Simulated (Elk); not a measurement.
**Does K2MnF4 carry moments in Elk?**

Aim: find out whether K2MnF4 carries moments when they start parallel, and what they gain.

Program: Elk 11.2.3 (patched build). Level of theory: PBE with U = 4.00 eV on Mn d; all-electron APW+lo, Dirac cores, scalar-relativistic bands. Results are calculated unless marked as measured.

### Step 1. The structure

It takes space group I4/mmm (No. 139, tetragonal). Conventional cell: a = 4.155 Å, b = 4.155 Å, c = 13.205 Å, α = 90.00°, β = 90.00°, γ = 90.00°. K has 9 F at 2.57 to 2.94 Å nearest. Nearest to Mn lie 6 F at 2.08 to 2.11 Å. F has 1 Mn at 2.11 Å and 5 K at 2.57 to 2.94 Å nearest. Nearest to F lie 2 Mn at 2.08 Å and 4 K at 2.83 Å. Farther neighbours and most contacts between anions are not listed.

Coordinates:

```cif
data_structure
_symmetry_space_group_name_H-M 'I4/mmm'
_symmetry_Int_Tables_number 139
_cell_length_a 4.1545
_cell_length_b 4.1545
_cell_length_c 13.2052
_cell_angle_alpha 90.000
_cell_angle_beta 90.000
_cell_angle_gamma 90.000
_cell_volume 227.92
loop_
_atom_site_label
_atom_site_type_symbol
_atom_site_symmetry_multiplicity
_atom_site_Wyckoff_symbol
_atom_site_fract_x
_atom_site_fract_y
_atom_site_fract_z
_atom_site_occupancy
K1 K 4 e 0.00000 0.00000 0.35460 1
Mn1 Mn 2 a 0.00000 0.00000 0.00000 1
F1 F 4 e 0.00000 0.00000 0.15976 1
F2 F 4 c 0.00000 0.50000 0.00000 1
```

The cell comes from a database of computed structures and need not be the stable phase.

### Step 2. Order 1, typed as ferro +

The parallel start comes first: it fits the smallest cell, keeps the most symmetry and shows whether parallel moments form. A Hubbard U of customary size acts on the open shell; it was not fitted to this crystal.

The last three numbers of an atom's line are a seed field in its sphere. It points against the wanted moment and shrinks by the factor reducebf each loop.

Contents of elk.in:

```
tasks
  0

xctype
  20

rgkmax
  7.0

nempty
  8

swidth
  0.001837

reducebf
  0.6

epsengy
  1e-05

maxscl
  100

lmaxi
  3

lmaxo
  10

lmaxapw
  10

spinpol
  .true.

sppath
  './'

avec
  -3.92545719638 3.92545719638 12.47713243383
  3.92545719638 -3.92545719638 12.47713243383
  3.92545719638 3.92545719638 -12.47713243383

atoms
  3
  'K.in'
  2
  0.3545995600 0.3545995600 0.0000000000   0.000000 0.000000 0.000000
  0.6454004400 0.6454004400 0.0000000000   0.000000 0.000000 0.000000
  'Mn.in'
  1
  0.0000000000 0.0000000000 0.0000000000   0.000000 0.000000 -0.450000
  'F.in'
  4
  0.1597634600 0.1597634600 0.0000000000   0.000000 0.000000 0.000000
  0.8402365400 0.8402365400 0.0000000000   0.000000 0.000000 0.000000
  0.5000000000 0.0000000000 0.5000000000   0.000000 0.000000 0.000000
  0.0000000000 0.5000000000 0.5000000000   0.000000 0.000000 0.000000

ngridk
  8 8 8

dft+u
  1 1
  2 2 0.146997 0.000000
```

On the command line:

```bash
> OMP_NUM_THREADS=4 elk
```

Numbers of over 12 decimals in the logs are rounded to 6 here.

The program printed:

```text
Warning(init1): few empty states an atom for a second variation :    8.000000000
 they are its basis, with spin, DFT+U, afieldc (12 by default), in Hartree-Fock and RDMFT; 30 and more for pressures

--- INFO.OUT ---
┌─────────────────────────┐
│ Elk code version 11.2.3 │
└─────────────────────────┘

All units are atomic (Hartree, Bohr, etc.)

┌─────────────────────────────────────────────────┐
│ Ground-state run starting from atomic densities │
└─────────────────────────────────────────────────┘

Lattice vectors :
  -3.925457196       3.925457196       12.47713243
   3.925457196      -3.925457196       12.47713243
   3.925457196       3.925457196      -12.47713243

Reciprocal lattice vectors :
  0.6936867515E-17  0.8003125487      0.2517880347
  0.8003125487      0.6936867515E-17  0.2517880347
  0.8003125487      0.8003125487      0.3375004867E-17

Unit cell volume      :    769.0512251
Brillouin zone volume :   0.3225405608

Muffin-tin inner radius fraction :   0.1000000000E-01

Nuclei treated as point charges

Species : 1 (K)
 parameters loaded from : K.in
 name : potassium
 nuclear charge    :   -19.00000000
 electronic charge :    19.00000000
 atomic mass :    71271.84090
 muffin-tin radius :    2.400000000
 number of radial points in muffin-tin :    993
 inner part over the whole radius :   0.9891652203E-02
 number on inner part of muffin-tin    :    697
 approximate nuclear radius :   0.6514746337E-04
 number of mesh points to nuclear radius :    319
 atomic positions (lattice), magnetic fields (Cartesian) :
  1 :   0.35459956  0.35459956  0.00000000    0.00000000  0.00000000  0.00000000
  2 :  -0.35459956 -0.35459956  0.00000000    0.00000000  0.00000000  0.00000000

Species : 2 (Mn)
 parameters loaded from : Mn.in
 name : manganese
 nuclear charge    :   -25.00000000
 electronic charge :    25.00000000
 atomic mass :    100145.9370
 muffin-tin radius :    2.113885743
 number of radial points in muffin-tin :    993
 inner part over the whole radius :   0.9861367131E-02
 number on inner part of muffin-tin    :    697
 approximate nuclear radius :   0.7074591925E-04
 number of mesh points to nuclear radius :    333
 atomic positions (lattice), magnetic fields (Cartesian) :
  1 :   0.00000000  0.00000000  0.00000000    0.00000000  0.00000000 -0.45000000

Species : 3 (F)
 parameters loaded from : F.in
 name : fluorine
 nuclear charge    :   -9.000000000
 electronic charge :    9.000000000
 atomic mass :    34631.97045
 muffin-tin radius :    1.761571453
 number of radial points in muffin-tin :    593
 inner part over the whole radius :   0.9843005255E-02
 number on inner part of muffin-tin    :    408
 approximate nuclear radius :   0.5278478738E-04
 number of mesh points to nuclear radius :    176
 atomic positions (lattice), magnetic fields (Cartesian) :
  1 :   0.15976346  0.15976346  0.00000000    0.00000000  0.00000000  0.00000000
  2 :  -0.15976346 -0.15976346  0.00000000    0.00000000  0.00000000  0.00000000
  3 :   0.50000000  0.00000000  0.50000000    0.00000000  0.00000000  0.00000000
  4 :   0.00000000  0.50000000  0.50000000    0.00000000  0.00000000  0.00000000

Total number of atoms per unit cell :    7
Total muffin-tin volume :    246.9689541
 ratio of muffin-tin to unit cell volume :   0.3211345955

Spin treatment :
 spin-polarised
 global magnetic field (Cartesian) :    0.000000000       0.000000000       0.000000000
 collinear magnetisation in z-direction

Number of Bravais lattice symmetries :   16
Number of crystal symmetries         :   16
Crystal has inversion symmetry
Real symmetric eigensolver will be used

k-point grid :      8     8     8
k-point offset :    0.000000000       0.000000000       0.000000000
k-point set is reduced with full crystal symmetry group
Total number of k-points :       59

Muffin-tin radius times maximum |G+k| :    7.000000000
 using average radius
Maximum |G+k| for APW functions       :    3.509985519
Maximum (1/2)|G+k|²                   :    6.159999172
Maximum |G| for potential and density :    12.00000000
Constant for pseudocharge density :    7
 order of it for each species :   14  14  14
 order of it for pair densities of each species (exact exchange by exxq0 0: 18) :   14  11   6
Radial integration step length :    1

G-vector grid sizes :     54    54    54
Number of G-vectors :    22339

Maximum angular momentum used for
 APW functions            :   10
 outer part of muffin-tin :   10
 inner part of muffin-tin :    3

Total nuclear charge    :   -99.00000000
Total core charge       :    38.00000000
Total valence charge    :    61.00000000
Total excess charge     :    0.000000000
Total electronic charge :    99.00000000

Effective Wigner radius, rₛ :    1.228599935

Number of empty states         :     56
Total number of valence states :    174
Total number of core states    :     38

Third-order local-orbitals added for an l without core states : T
Total number of local-orbitals :     83

Exchange-correlation functional :     20     0     0
 Perdew-Burke-Ernzerhof, Phys. Rev. Lett. 77, 3865 (1996)
 gradient requirement :    1
 generalised gradient approximation (GGA)

DFT+U calculation
 fully localised limit (FLL)
 see Phys. Rev. B 52, R5467 (1995)
 species : 2 (Mn), l = 2, U =   0.14699700, J =   0.00000000

Smearing type :    3
 Fermi-Dirac
Smearing width :   0.1837000000E-02
Effective electronic temperature (K) :    580.0787206

Mixing type :    3
 Broyden mixing, J. Phys. A: Math. Gen. 17, L317 (1984)

Kohn-Sham potential initialised from atomic data

┌──────────────────────────────┐
│ Self-consistent loop started │
└──────────────────────────────┘

┌─────────────────┐
│ Loop number : 1 │
└─────────────────┘

Energies :
 Fermi                       :     0.14624780981985E-01
 sum of occupied eigenvalues :     -1584.9853471536
 electron kinetic            :      2790.7975172795
 core electron kinetic       :      2495.1109552235
 Coulomb                     :     -5392.4655939199
 Coulomb potential           :     -4149.6428934024
 nuclear-nuclear             :     -423.45771148281
 electron-nuclear            :     -5800.6317150437
 Hartree                     :      831.62383260663
 Madelung                    :     -3317.6441472187
 xc potential                :     -225.91868237929
 xc effective B-field        :    -0.394063
 external B-field            :      0.000000
 exchange                    :     -158.02552585495
 correlation                 :     -3.861662
 DFT+U                       :     0.305376
 electron entropic           :    -0.20702485728406E-03
 total energy                :     -2763.2500960561
 (external B-field energy excluded from total)

Density of states at Fermi energy :    16.55918820
[...]
Madelung                    :     -3318.0793277044
 xc potential                :     -220.43833012134
 xc effective B-field        :    -0.416808
 external B-field            :      0.000000
 exchange                    :     -158.08301445803
 correlation                 :     -3.860563
 DFT+U                       :     0.313868
 electron entropic           :    -0.38123510201247E-11
 total energy                :     -2769.3535471268
 (external B-field energy excluded from total)

Density of states at Fermi energy :   0.5443955227E-07
 (states/Hartree/unit cell)

Estimated indirect band gap :   0.1016746634
 from k-point 45 to k-point 1
Estimated direct band gap   :   0.1296034113
 at k-point 21

Charges :
 core                        :    38.00000000
 valence                     :    61.00000000
 interstitial                :    5.703039855
 muffin-tins (core leakage)
  species : 1 (K)
   atom 1                    :    17.52945572     ( -0.1023031011E-06)
   atom 2                    :    17.52945572     ( -0.1023031011E-06)
  species : 2 (Mn)
   atom 1                    :    22.96794247     ( -0.2172917934E-06)
  species : 3 (F)
   atom 1                    :    8.830282309     ( -0.2846830234E-06)
   atom 2                    :    8.830282309     ( -0.2846830234E-06)
   atom 3                    :    8.804770809     ( -0.2846788876E-06)
   atom 4                    :    8.804770809     ( -0.2846788876E-06)
 total in muffin-tins        :    93.29696014
 total calculated charge     :    99.00001179
 total charge                :    99.00000000
 error                       :   0.1178542547E-04

Moments :
 interstitial                :   0.3021454988
 muffin-tins
  species : 1 (K)
   atom 1                    :   0.1420256045E-02
   atom 2                    :   0.1420256045E-02
  species : 2 (Mn)
   atom 1                    :    4.497197118
  species : 3 (F)
   atom 1                    :   0.3420136962E-01
   atom 2                    :   0.3420136962E-01
   atom 3                    :   0.6470717954E-01
   atom 4                    :   0.6470717954E-01
 total in muffin-tins        :    4.697854728
 total moment                :    5.000000227

RMS change in Kohn-Sham potential (target) :    1.958825699     (  0.1000000000E-05)
Absolute change in total energy (target)   :    6.103451071     (  0.1000000000E-04)

[... loops 3 to 17 left out ...]

┌──────────────────┐
│ Loop number : 18 │
└──────────────────┘

Energies :
 Fermi                       :     0.128619
 sum of occupied eigenvalues :     -1572.0797982442
 electron kinetic            :      2785.1817699973
 core electron kinetic       :      2494.6515310810
 Coulomb                     :     -5387.1175051252
 Coulomb potential           :     -4148.8320915162
 nuclear-nuclear             :     -423.45771148281
 electron-nuclear            :     -5790.5903120513
 Hartree                     :      826.93051840886
 Madelung                    :     -3312.7014593671
 xc potential                :     -208.01278507167
 xc effective B-field        :    -0.416689
 external B-field            :      0.000000
 exchange                    :     -157.27693201111
 correlation                 :     -3.856631
 DFT+U                       :     0.315695
 electron entropic           :    -0.37590573450046E-11
 total energy                :     -2762.7536038065
 (external B-field energy excluded from total)

Density of states at Fermi energy :   0.5444217542E-07
 (states/Hartree/unit cell)

Estimated indirect band gap :   0.9444631782E-01
 from k-point 45 to k-point 1
Estimated direct band gap   :   0.1521107684
 at k-point 1

Charges :
 core                        :    38.00000000
 valence                     :    61.00000000
 interstitial                :    6.288458090
 muffin-tins (core leakage)
  species : 1 (K)
   atom 1                    :    17.60795232     ( -0.1015963207E-06)
   atom 2                    :    17.60795232     ( -0.1015963207E-06)
  species : 2 (Mn)
   atom 1                    :    23.03172367     ( -0.2172902480E-06)
  species : 3 (F)
   atom 1                    :    8.594569061     ( -0.2846551239E-06)
   atom 2                    :    8.594569061     ( -0.2846551239E-06)
   atom 3                    :    8.637387744     ( -0.2846510370E-06)
   atom 4                    :    8.637387744     ( -0.2846510370E-06)
 total in muffin-tins        :    92.71154191
 total calculated charge     :    99.00001074
 total charge                :    99.00000000
 error                       :   0.1074095908E-04

Moments :
 interstitial                :   0.3097582512
 muffin-tins
  species : 1 (K)
   atom 1                    :   0.6229034654E-03
   atom 2                    :   0.6229034654E-03
  species : 2 (Mn)
   atom 1                    :    4.513278859
  species : 3 (F)
   atom 1                    :   0.3060731345E-01
   atom 2                    :   0.3060731345E-01
   atom 3                    :   0.5725126021E-01
   atom 4                    :   0.5725126021E-01
 total in muffin-tins        :    4.690241813
 total moment                :    5.000000064

RMS change in Kohn-Sham potential (target) :   0.2039850189E-06 (  0.1000000000E-05)
Absolute change in total energy (target)   :   0.3202299922E-05 (  0.1000000000E-04)

Convergence targets achieved

┌──────────────────┐
│ Loop number : 19 │
└──────────────────┘

Energies :
 Fermi                       :     0.128619
 sum of occupied eigenvalues :     -1572.0797955519
 electron kinetic            :      2785.1817723235
 core electron kinetic       :      2494.6515301528
 Coulomb                     :     -5387.1175059661
 Coulomb potential           :     -4148.8320925069
 nuclear-nuclear             :     -423.45771148281
 electron-nuclear            :     -5790.5903127391
 Hartree                     :      826.93051825575
 Madelung                    :     -3312.7014597127
 xc potential                :     -208.01278524251
 xc effective B-field        :    -0.416689
 external B-field            :      0.000000
 exchange                    :     -157.27693207303
 correlation                 :     -3.856631
 DFT+U                       :     0.315695
 electron entropic           :    -0.37590655426772E-11
 total energy                :     -2762.7536023896
 (external B-field energy excluded from total)

Density of states at Fermi energy :   0.5444230059E-07
 (states/Hartree/unit cell)

Estimated indirect band gap :   0.9444612078E-01
 from k-point 45 to k-point 1
Estimated direct band gap   :   0.1521105212
 at k-point 1

Charges :
 core                        :    38.00000000
 valence                     :    61.00000000
 interstitial                :    6.288457982
 muffin-tins (core leakage)
  species : 1 (K)
   atom 1                    :    17.60795237     ( -0.1015958819E-06)
   atom 2                    :    17.60795237     ( -0.1015958819E-06)
  species : 2 (Mn)
   atom 1                    :    23.03172363     ( -0.2172897080E-06)
  species : 3 (F)
   atom 1                    :    8.594568984     ( -0.2846550644E-06)
   atom 2                    :    8.594568984     ( -0.2846550644E-06)
   atom 3                    :    8.637387842     ( -0.2846507545E-06)
   atom 4                    :    8.637387842     ( -0.2846507545E-06)
 total in muffin-tins        :    92.71154202
 total calculated charge     :    99.00001074
 total charge                :    99.00000000
 error                       :   0.1074095768E-04

Moments :
 interstitial                :   0.3097575281
 muffin-tins
  species : 1 (K)
   atom 1                    :   0.6228928790E-03
   atom 2                    :   0.6228928790E-03
  species : 2 (Mn)
   atom 1                    :    4.513278452
  species : 3 (F)
   atom 1                    :   0.3060759610E-01
   atom 2                    :   0.3060759610E-01
   atom 3                    :   0.5725155293E-01
   atom 4                    :   0.5725155293E-01
 total in muffin-tins        :    4.690242536
 total moment                :    5.000000064

┌──────────────────────────────┐
│ Self-consistent loop stopped │
└──────────────────────────────┘

Wrote STATE.OUT
```

It took 22 min on 4 threads of Arm Neoverse V2, shared host; peak memory 0.86 GiB; 85 min of CPU time.

Spin moment in the muffin-tin sphere by atom:

| atom | spin moment in the muffin-tin sphere (μB) |
| --- | --- |
| K1 | 0.00 |
| K2 | 0.00 |
| Mn3 | 4.51 |
| F4 | 0.03 |
| F5 | 0.03 |
| F6 | 0.06 |
| F7 | 0.06 |

This step gave:

| Property | Result |
| --- | --- |
| density of states at the Fermi level | 2.00e-9 states/eV/cell |
| moment between the spheres | 0.3098 μB |
| magnetization | 5 μB |
| final state | ferromagnetic |

After 19 cycles the largest moment stands at 4.51 μB.

(Continued in part 2 of 2.)

[Logs and program files are shortened in this print: banners, set-up blocks, solver, clock and traceback lines can be left out without a mark of their own.]

[Logs are printed without paths, hosts, clocks, repeated set-up lines and the standing remarks that a program may print on its own settings, such as how far it seeks lower states.]

[Hosts, paths, dates, database ids (printed as entryN), source tags and the programs' standing remarks are cut or masked in the printed files.]

[Where a cell is said to come from a database of computed structures, the database is the Materials Project.]
